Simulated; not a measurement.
# Bands by layer and vacuum level of trilayer ScCl, part 3 of 3

How far below the vacuum do the levels of trilayer ScCl lie, and where along the normal do they sit?

DFT, PBEsol, plane-wave PAW, default files, scalar-relativistic.

So far, work function, upper face (eV): step 3 (relaxation) 4.54.

## 4. Layer-resolved bands, DOS and potential (continued)

The planar mean, electrostatic potential oscillates, so the rows of the table below give means over windows of 2.14 Å about each position, cut where the curve ends. Its maxima inside the range that stand out by 2 % of the span (Å: eV): 8.7: -4.63, 10.7: 1.12, 12.9: -4.71, 15.0: 3.84, 17.2: -4.75, 19.3: 1.12, 21.4: -4.75, 23.6: 3.84, 25.7: -4.71, 27.9: 1.12, 29.9: -4.63. Its minima: 8.0: -8.36, 9.4: -12.3, 12.0: -12.3, 13.6: -8.46, 16.6: -8.42, 18.0: -12.3, 20.6: -12.3, 22.0: -8.42, 25.0: -8.46, 26.6: -12.3, 29.2: -12.3, 30.6: -8.36.

From the Fermi level. Table of planar mean, electrostatic potential by z; means over each step:

```
z (Å)  planar mean, electrostatic potential (eV)
 1.07                                       4.53
 3.21                                       4.53
 5.35                                       4.49
 7.49                                      -2.74
 9.63                                      -6.40
11.77                                      -6.16
13.91                                      -3.21
16.05                                      -2.82
18.19                                      -6.42
20.33                                      -6.17
22.47                                      -3.19
24.61                                      -2.85
26.75                                      -6.40
28.89                                      -6.17
31.03                                      -3.11
33.17                                       4.47
35.31                                       4.53
37.45                                       4.53
```

The intensity has structure finer than the step of the table below, so its rows give means over 2 eV, whole bins alone (the curve runs from -30.0 to 1.43 eV). Peaks (eV: height): Cl K-beta -4.9: 99.9; Cl K-beta, E along x -4.4: 96.0; Cl K-beta, E along y -4.4: 96.0; Cl K-beta, E along z -5.0: 146; Cl L2,3 -16.5: 99.7.

Shapes are the site's partial DOS without matrix elements, which overweights lines from ligand s bands. Intensity against emission energy less the core level's binding energy, zero at the Fermi level; means over each step; values in % of the unpolarised maximum:

```
emission energy less the core level's binding energy (eV)  Cl K-beta  Cl K-beta, E along x  Cl K-beta, E along y  Cl K-beta, E along z  Cl L2,3  Sc L-alpha
                                                      -28      0.554                 0.519                 0.519                 0.623    0.219       0.449
                                                      -26      0.106                 0.104                 0.104                 0.108   0.0128      0.0179
                                                      -24     0.0887                0.0881                0.0881                0.0897   0.0181      0.0130
                                                      -22      0.105                 0.104                 0.104                 0.105   0.0338      0.0165
                                                      -20      0.135                 0.134                 0.134                 0.136   0.0900      0.0282
                                                      -18      0.218                 0.216                 0.216                 0.222     2.93       0.242
                                                      -16      0.398                 0.369                 0.369                 0.456     31.0        2.57
                                                      -14      0.377                 0.376                 0.376                 0.379    0.180      0.0637
                                                      -12      0.631                 0.632                 0.632                 0.626   0.0494      0.0543
                                                      -10       1.34                  1.35                  1.35                  1.31   0.0241      0.0869
                                                       -8       5.71                  6.07                  6.07                  4.98   0.0179       0.289
                                                       -6       61.8                  58.1                  58.1                  69.3    0.563        8.67
                                                       -4       56.4                  60.4                  60.4                  48.3    0.357        9.60
                                                       -2       6.06                  5.82                  5.82                  6.53    0.163        5.87
                                                        0       3.00                  2.66                  2.66                  3.36   0.0810        37.3
```

Recipe: projected DOS times atomic cross section and asymmetry factor (linear light, 54.7° from the polarisation), occupied states only, Fermi edge at 300 K, a Lorentzian width of 0.05 eV growing by 0 eV per eV of binding energy, and a resolution of 0.6 eV. Each atom is damped by exp[−depth/(λ cos θ)], θ = 30° from the normal, λ from the universal curve. Curves are cut 10 eV under the photon energy, above any shell that the free atom's threshold puts out of reach, or at the lower edge of the window: 11.2 eV at 21.2 eV, 30 eV at 60 eV, 30 eV at 600 eV, 30 eV at 1486.7 eV and 30 eV at 5414.7 eV. A star in tables and legends marks shells that hold the states left over by the projection (1.0 % of the filled ones), a stand-in for orbitals that the files don't project on. Matrix elements of the solid and inelastic losses aren't modelled, nor non-dipole terms, which matter above 3 keV.

How the area divides among the shells (%):

```
shell  21.2 eV  60 eV  600 eV  1486.7 eV  5414.7 eV
Cl 3s      0.0   10.6    11.1       17.6       34.9
Cl 3p     74.1   26.8    19.5       15.4        9.7
Sc 4s      0.2    0.7     0.6        1.1        2.5
Sc 3p      0.0   20.2    66.6       65.1       52.7
Sc 3d     25.6   41.8     2.1        0.8        0.2
```

Regions along c: top from 27.9 to 34.7 Å, middle from 16.4 to 22.2 Å.

States with weight above 0.08 nearest the zero at K of the zone, within the window kept, -6.7 to 2.0 eV (levels that the program groups as degenerate share a row):

```
E (eV)  weight, total  weight, top  weight, middle
 -4.88           2.00         0.96            0.01
 -4.81           1.00         0.00            0.42
 -4.79           2.00         0.04            0.23
 -4.77           1.00         0.00            0.41
 -0.38           1.00         0.00            0.98
 -0.38           2.00         0.50            0.00
 -0.04           2.00         0.16            0.26
 -0.04           2.00         0.02            1.72
 -0.04           1.00         0.41            0.00
 -0.03           1.00         0.41            0.00
```

States with weight above 0.08 nearest the zero at Γ of the zone, within the window kept, -6.7 to 2.0 eV (levels that the program groups as degenerate share a row):

```
E (eV)  weight, total  weight, top  weight, middle
 -1.69           1.00         0.13            0.45
 -0.03           1.00         0.15            0.38
  0.10           1.00         0.25            0.01
  0.25           1.00         0.10            0.50
  1.50           2.00         0.21            1.07
  1.52           2.00         0.50            0.00
  1.53           2.00         0.29            0.85
  1.60           1.00         0.24            0.00
  1.61           1.00         0.24            0.00
  1.61           1.00         0.00            0.91
```

States with weight above 0.08 nearest the zero at M of the zone, within the window kept, -6.7 to 2.0 eV (levels that the program groups as degenerate share a row):

```
E (eV)  weight, total  weight, top  weight, middle
 -0.63           1.00         0.10            0.50
 -0.58           1.00         0.24            0.03
 -0.52           1.00         0.15            0.41
 -0.28           1.00         0.09            0.42
 -0.23           1.00         0.15            0.27
 -0.17           1.00         0.35            0.14
 -0.17           1.00         0.30            0.21
 -0.12           1.00         0.07            0.35
 -0.11           1.00         0.05            0.51
  0.95           1.00         0.13            0.48
```

The largest force component on a free atom is 0.073 eV/Å. The relaxation held a dispersion term that this run leaves out, so the two needn't agree; the term doesn't enter the levels. At the Fermi level the DOS is 26.93 states/eV a cell, and on the broadened curves Sc 3d holds 85 % of the total there.

## 5. Density and potential on the grid

The density, the localisation function and the potential are written on the grid, to look at the bonding.

input.yaml reads:

```yaml
crystal:
  lattice:
    - [3.4030840191, 0.0, 0.0]
    - [-1.7015420095, 2.9471572117, 0.0]
    - [0.0, 0.0, 38.6080786666]
  atoms:
    - { symbol: Cl, position: [0.6666666667, 0.3333333333, 0.7957194661] }
    - { symbol: Sc, position: [0.3333333333, 0.6666666667, 0.7540775898] }
    - { symbol: Sc, position: [0.0, 0.0, 0.6891095824] }
    - { symbol: Cl, position: [0.6666666667, 0.3333333333, 0.6478108021] }
    - { symbol: Cl, position: [0.0, 0.0, 0.5737993187] }
    - { symbol: Sc, position: [0.6666666667, 0.3333333333, 0.5324564477] }
    - { symbol: Sc, position: [0.3333333333, 0.6666666667, 0.4675435523] }
    - { symbol: Cl, position: [0.0, 0.0, 0.4262006813] }
    - { symbol: Cl, position: [0.3333333333, 0.6666666667, 0.3521891979] }
    - { symbol: Sc, position: [0.0, 0.0, 0.3108904176] }
    - { symbol: Sc, position: [0.6666666667, 0.3333333333, 0.2459224102] }
    - { symbol: Cl, position: [0.3333333333, 0.6666666667, 0.2042805339] }
kpoints:
  mp_grid: { grid: [12, 12, 1] }
scf:
  occupations: { method: fermi_dirac, width: 0.02 }
  n_extra_bands: 11
hamiltonian:
  xc: pbesol
  pseudopotentials: { kind: paw }
output:
  forces: true
  write_density: true
  write_potential: true
  elf: true
  volumetric_format: npy
```

On the command line:

```bash
> dft run input.yaml --threads 4 --pin off --max-ram 12288MiB --backend cpu --events-out ev --progress --plain --runs-dir out
```

Numbers of over 12 decimals in the logs are rounded to 6 here.

Log:

```text
[...]
Crystal: 12 atoms, lattice volume = 387.217 Å³
Basis set: ecut = 420 eV, 7581 PW (Γ), exchange–correlation on 48×48×540 points (8 copies of the dense FFT grid, shifted against one another)
Bands: 65, of which v1, the nominal top of the filled ones, is band 54 counted from 1 (53 counted from 0)
Symmetry: 12 space group operations
[...]
k-points: 19 of 144
[...]
SCF iter   1: F=—  HF=-19050.185224 eV  |F-HF|=—  |Δ(HF+E_count)|=         —  Δρ=6.14e-3  dr2=3.85e0  ethr=1.77e-3  ⟨swp⟩=7.2  Hψ=4884  notcnv=0
[...]
SCF iter  12: F=-19050.155179 eV  HF=-19050.155179 eV  |F-HF|=9.58e-8  |Δ(HF+E_count)|=   2.49e-7  Δρ=2.24e-6  dr2=1.53e-8  ethr=9.26e-11  ⟨swp⟩=19.7  Hψ=8840  notcnv=0
SCF 1 converged in 12 iterations: F = -19050.155179 eV  dr2 = 1.53e-8
[...]
SCF converged after 12 iterations
Free energy (F): -19050.155179 eV
[...]
Internal energy: -19050.106398 eV  (E = F + TS)
E sigma→0 (E₀):  -19050.130788 eV
Entropy (-TS):   -0.048781 eV (-4.065 meV/atom)
Fermi energy:    4.035750 eV
[...]
--- Forces (eV/Å), atoms counted from 1 ---
  atom   1  Cl     0.00000000    -0.00000000     0.07255720
  atom   2  Sc     0.00000000    -0.00000000     0.05200096
  atom   3  Sc     0.00000000     0.00000000     0.02633501
  atom   4  Cl    -0.00000000    -0.00000000    -0.00927097
  atom   5  Cl     0.00000000     0.00000000     0.01270435
  atom   6  Sc     0.00000000    -0.00000000    -0.01459415
  atom   7  Sc     0.00000000     0.00000000     0.01459415
  atom   8  Cl    -0.00000000     0.00000000    -0.01270435
  atom   9  Cl     0.00000000     0.00000000     0.00927097
  atom  10  Sc     0.00000000    -0.00000000    -0.02633501
  atom  11  Sc     0.00000000     0.00000000    -0.05200096
  atom  12  Cl    -0.00000000     0.00000000    -0.07255720
  max |Σ_I F_I| component: 1.91e-17 eV/Å
--- Band table (eV; the first three rows and the last of 19) ---
  k-point 0: bands = [... 50 lower, 2.3424, 4.0049, 4.1375, 4.2894, 5.5402, 5.5402, 5.5537, 5.5537, ... 7 higher]
  k-point 1: bands = [... 50 lower, 2.3905, 4.0393, 4.1309, 4.2352, 5.3632, 5.3782, 5.3904, 5.5626, ... 7 higher]
  k-point 2: bands = [... 50 lower, 2.4733, 4.0804, 4.0941, 4.1121, 4.9941, 5.0110, 5.0266, 5.6479, ... 7 higher]
  k-point 18: bands = [... 50 lower, 3.6580, 3.9942, 3.9942, 3.9970, 3.9970, 4.0010, 4.0013, 6.1854, ... 7 higher]
```

Elapsed: 7.2 s, on 4 threads of Intel Xeon Platinum 8375C at 2.90GHz (Ice Lake), shared host; peak memory 1.4 GiB; 27 s of CPU time.

Valence density in the ca plane at fractional y = 0.000, with atoms of Sc and Cl within 0.2 Å of it. It is the smooth field of the valence electrons, not physical close to the nuclei.

Values in e/Å³, 5 rows by 16 columns, each cell a mean:
```
0.0 0.0 0.0 0.0 0.0 0.0 0.0 0.1 0.1 0.1 0.4 4.1 0.7 0.1 0.1 1.1
0.0 0.0 0.0 0.0 0.0 0.0 0.1 0.3 0.2 0.2 0.1 0.3 0.3 0.2 0.1 0.3
0.0 0.0 0.0 0.0 0.0 0.0 0.1 0.5 0.3 0.2 0.1 0.1 0.3 0.4 0.1 0.1
0.0 0.0 0.0 0.0 0.0 0.0 0.1 0.2 0.1 0.1 0.2 0.8 0.3 0.2 0.1 0.5
0.0 0.0 0.0 0.0 0.0 0.0 0.0 0.1 0.1 0.1 0.6 5.5 1.0 0.1 0.1 1.1
```
Columns run along c (16.0 Å, from fractional 0.02 to 0.43 of the cell), rows up along a (3.4 Å). Atoms in or near the plane, at fractional coordinates: Cl at (0.43, 0.00), Sc at (0.31, 0.00).

Electrostatic potential energy in the ca plane at fractional y = 0.000, with atoms of Sc and Cl within 0.2 Å of it. With pseudopotentials it is smooth inside the atoms' cores, unlike the true potential.

Values in eV, 5 rows by 16 columns, each cell a mean:
```
  9   9   9   9   9   9   8   7   5   6  -3 -32  -8   7   7 -19
  9   9   9   9   9   8   7   4   1   1   4  -3   2   5   8   4
  9   9   9   9   9   8   6   1  -2  -2   6   4   3   3   8   7
  9   9   9   9   9   8   8   5   2   3   3 -10   0   6   8   0
  9   9   9   9   9   9   8   7   6   6  -6 -36 -11   7   7 -24
```
Columns run along c (16.0 Å, from fractional 0.02 to 0.43 of the cell; values clipped at the 3rd and 97th percentile), rows up along a (3.4 Å). Atoms in or near the plane, at fractional coordinates: Cl at (0.43, 0.00), Sc at (0.31, 0.00).

ELF in the ca plane at fractional y = 0.000, with atoms of Sc and Cl within 0.2 Å of it. It is the smooth field of the valence electrons, not physical close to the nuclei.

Ten even steps from '0' (0.00) to '9' (0.88), each cell a mean:
```
00000000000000000000001258961475672000005997
00000000000000000012221123662157731232003899
00000000000000001357763101244211114676300478
00000000000000012589984111025531137898610012
00000000000000013689984111025642147998620000
00000000000000002478873101134311026887510246
00000000000000000134542112353125412454101699
00000000000000000000111136862377861111004999
00000000000000000000001369961572382000006995
```
Columns run along c (16.0 Å, from fractional 0.02 to 0.43 of the cell), rows up along a (3.4 Å). Atoms in or near the plane, at fractional coordinates: Cl at (0.43, 0.00), Sc at (0.31, 0.00).

## 6. Maps in the surface zone

Analysers record intensity over the zone at fixed energy, so the same weights are taken on a square grid of wave vectors.

Changes to input.yaml since step 5:

```diff
@@ -22,3 +22,3 @@
   occupations: { method: fermi_dirac, width: 0.02 }
-  n_extra_bands: 11
+  n_extra_bands: 15
 hamiltonian:
@@ -28,5 +28,20 @@
   forces: true
-  write_density: true
   write_potential: true
-  elf: true
-  volumetric_format: npy
+  volumetric_format: []
+  eigenstates:
+    kpoints:
+      - [0.2986052, -0.2567283, 0.0]
+      - [0.3862795, -0.3005655, 0.0]
+      - [0.4739539, -0.3444027, 0.0]
+      - [-0.4383718, -0.3882399, 0.0]
+      - [-0.3506974, -0.432077, 0.0]
+      - [-0.2630231, -0.4759142, 0.0]
+      # [... 75 more points ...]
+      - [-0.0876744, 0.0438372, 0.0]
+      - [0.0, 0.0, 0.0]
+    e_range: [-3.0, 1.5]
+    unfold:
+      supercell_matrix: [[1, 0, 0], [0, 1, 0], [0, 0, 1]]
+      layers:
+        axis: 3
+        edges: [0.100676, 0.278406, 0.425873, 0.574127, 0.721593, 0.899323]
```

Log:

```text
[...]
Crystal: 12 atoms, lattice volume = 387.217 Å³
Basis set: ecut = 420 eV, 7581 PW (Γ), exchange–correlation on 48×48×540 points (8 copies of the dense FFT grid, shifted against one another)
Bands: 69, of which v1, the nominal top of the filled ones, is band 54 counted from 1 (53 counted from 0)
Symmetry: 12 space group operations
[...]
k-points: 19 of 144
[...]
SCF iter   1: F=—  HF=-19050.185806 eV  |F-HF|=—  |Δ(HF+E_count)|=         —  Δρ=6.14e-3  dr2=3.85e0  ethr=1.77e-3  ⟨swp⟩=7.4  Hψ=5228  notcnv=0  defer=27
[...]
SCF iter  12: F=-19050.155179 eV  HF=-19050.155178 eV  |F-HF|=9.43e-8  |Δ(HF+E_count)|=   2.57e-7  Δρ=2.34e-6  dr2=2.49e-8  ethr=9.26e-11  ⟨swp⟩=19.0  Hψ=9399  notcnv=0
SCF 1 converged in 12 iterations: F = -19050.155179 eV  dr2 = 2.49e-8
[...]
SCF converged after 12 iterations
Free energy (F): -19050.155179 eV
[...]
Internal energy: -19050.106397 eV  (E = F + TS)
E sigma→0 (E₀):  -19050.130788 eV
Entropy (-TS):   -0.048781 eV (-4.065 meV/atom)
Fermi energy:    4.035749 eV
[...]
--- Forces (eV/Å), atoms counted from 1 ---
  atom   1  Cl     0.00000000    -0.00000000     0.07255405
  atom   2  Sc    -0.00000000    -0.00000000     0.05200307
  atom   3  Sc    -0.00000000     0.00000000     0.02634860
  atom   4  Cl    -0.00000000    -0.00000000    -0.00927765
  atom   5  Cl     0.00000000    -0.00000000     0.01271035
  atom   6  Sc     0.00000000    -0.00000000    -0.01458809
  atom   7  Sc    -0.00000000     0.00000000     0.01458809
  atom   8  Cl    -0.00000000     0.00000000    -0.01271035
  atom   9  Cl     0.00000000     0.00000000     0.00927765
  atom  10  Sc     0.00000000    -0.00000000    -0.02634860
  atom  11  Sc     0.00000000     0.00000000    -0.05200307
  atom  12  Cl    -0.00000000     0.00000000    -0.07255405
  max |Σ_I F_I| component: 1.27e-17 eV/Å
--- Band table (eV; the first three rows and the last of 19) ---
  k-point 0: bands = [... 50 lower, 2.3424, 4.0049, 4.1375, 4.2894, 5.5402, 5.5402, 5.5537, 5.5537, ... 11 higher]
  k-point 1: bands = [... 50 lower, 2.3905, 4.0393, 4.1309, 4.2352, 5.3632, 5.3782, 5.3904, 5.5626, ... 11 higher]
  k-point 2: bands = [... 50 lower, 2.4733, 4.0804, 4.0941, 4.1121, 4.9941, 5.0110, 5.0266, 5.6479, ... 11 higher]
  k-point 18: bands = [... 50 lower, 3.6580, 3.9942, 3.9942, 3.9971, 3.9971, 4.0010, 4.0013, 6.1854, ... 11 higher]
```

Wall time 24 s (4 threads); peak memory 1.8 GiB; 95 s of CPU time.

A(k, E = -0.30 eV), top over kx and ky. Zero: Fermi level; centre [0, 0, 0]; axes [1, 0, 0], [0, 1, 0].

Ten even steps from '_' (0.20 eV⁻¹) to '@' (1.45 eV⁻¹):
```
..::==##**==--======--==**##==::..
__..::++%%####%%@@%%####%%++::..__
....--**%%##**##%%##**##%%**--....
..::==%%**------==------**%%==::..
::==##@@==::..........::==@@##==::
::++@@##--....______....--##@@++::
--##%%++::..__________..::++%%##--
**%%++::..______________..::++%%**
%%##==::..______________..::==##%%
**%%++::..______________..::++%%**
--##%%++::..__________..::++%%##--
::++@@##--....______....--##@@++::
::==##@@==::..........::==@@##==::
..::==%%**------==------**%%==::..
....--**%%##**##%%##**##%%**--....
__..::++%%####%%@@%%####%%++::..__
..::==##**==--======--==**##==::..
```
Columns: kx (Å⁻¹) from -1.29 to 1.29; rows upwards: ky (Å⁻¹) from -1.29 to 1.29.

A(k, E = -0.80 eV), top over kx and ky. Zero: Fermi level; centre [0, 0, 0]; axes [1, 0, 0], [0, 1, 0].

Values in eV⁻¹, 12 rows by 16 columns, each cell a mean:
```
0.169 0.395 0.783 0.353 0.368 0.573 0.718 0.690 0.690 0.718 0.573 0.368 0.353 0.783 0.395 0.169
0.152 0.356 0.782 0.339 0.269 0.333 0.467 0.596 0.596 0.467 0.333 0.269 0.339 0.782 0.356 0.152
0.196 0.461 0.751 0.404 0.499 0.652 0.650 0.539 0.539 0.650 0.652 0.499 0.404 0.751 0.461 0.196
0.402 0.726 0.596 0.641 0.626 0.353 0.209 0.170 0.170 0.209 0.353 0.626 0.641 0.596 0.726 0.402
0.686 0.514 0.543 0.720 0.301 0.157 0.113 0.099 0.099 0.113 0.157 0.301 0.720 0.543 0.514 0.686
0.302 0.311 0.552 0.531 0.186 0.114 0.088 0.077 0.077 0.088 0.114 0.186 0.531 0.552 0.311 0.302
0.302 0.311 0.552 0.531 0.186 0.114 0.088 0.077 0.077 0.088 0.114 0.186 0.531 0.552 0.311 0.302
0.686 0.514 0.543 0.720 0.301 0.157 0.113 0.099 0.099 0.113 0.157 0.301 0.720 0.543 0.514 0.686
0.402 0.726 0.596 0.641 0.626 0.353 0.209 0.170 0.170 0.209 0.353 0.626 0.641 0.596 0.726 0.402
0.196 0.461 0.751 0.404 0.499 0.652 0.650 0.539 0.539 0.650 0.652 0.499 0.404 0.751 0.461 0.196
0.152 0.356 0.782 0.339 0.269 0.333 0.467 0.596 0.596 0.467 0.333 0.269 0.339 0.782 0.356 0.152
0.169 0.395 0.783 0.353 0.368 0.573 0.718 0.690 0.690 0.718 0.573 0.368 0.353 0.783 0.395 0.169
```
Columns: kx (Å⁻¹) from -1.29 to 1.29; rows upwards: ky (Å⁻¹) from -1.29 to 1.29.

Levels are drawn here with a half width of 0.2 eV, so heights of A(k,E) don't compare between steps with other widths.

In the map at -0.30 eV the intensity peaks 1.09 Å⁻¹ from the map's centre (the map runs past the first zone), and 71 % of the points pass 30 % of that peak; the grid step of 0.16 Å⁻¹ is coarse against sharp contours.

## 7. What came out

| Item | Value |
| --- | --- |
| work function | 4.53 eV |
| Sc 3d centre of the filled part above −10 eV, from the plotted curve, middle | -1.87 eV |
| Sc 3d centre of the filled part above −10 eV, from the plotted curve, layer 3 | -1.87 eV |

In words: The Fermi level of trilayer ScCl lies 4.53 eV below the vacuum. At 21.2 eV the valence spectrum has its highest listed peaks within 10.8 eV at 0.1 eV (Sc 3d), 4.9 eV (Cl 3p) and 6.1 eV (Cl 3p). At 1486.7 eV the valence spectrum has its highest listed peaks within 13 eV at 4.9 eV (Cl 3p) and 6.1 eV (Cl 3p), and the deeper Sc 3p line at 28.0 eV is higher still (without the spin–orbit splitting that a measurement shows). The shell named is the one with most of the intensity, cross sections included, not always the one with most states there. In the main run, from 1486.7 eV towards hard X-rays the Cl 3s share grows by 17 points, as its cross section falls more slowly with photon energy than those of the shells it gains on.

[Logs are printed without paths, hosts, clocks, repeated set-up lines and the standing remarks that a program may print on its own settings, such as how far it seeks lower states.]

[Hosts, paths, dates, database ids (printed as entryN), source tags and the programs' standing remarks are cut or masked in the printed files.]

[Maps of the electrostatic potential energy from the program leave out the sawtooth potential of an applied field or a dipole correction, so their vacuum need not be flat; work functions include it.]
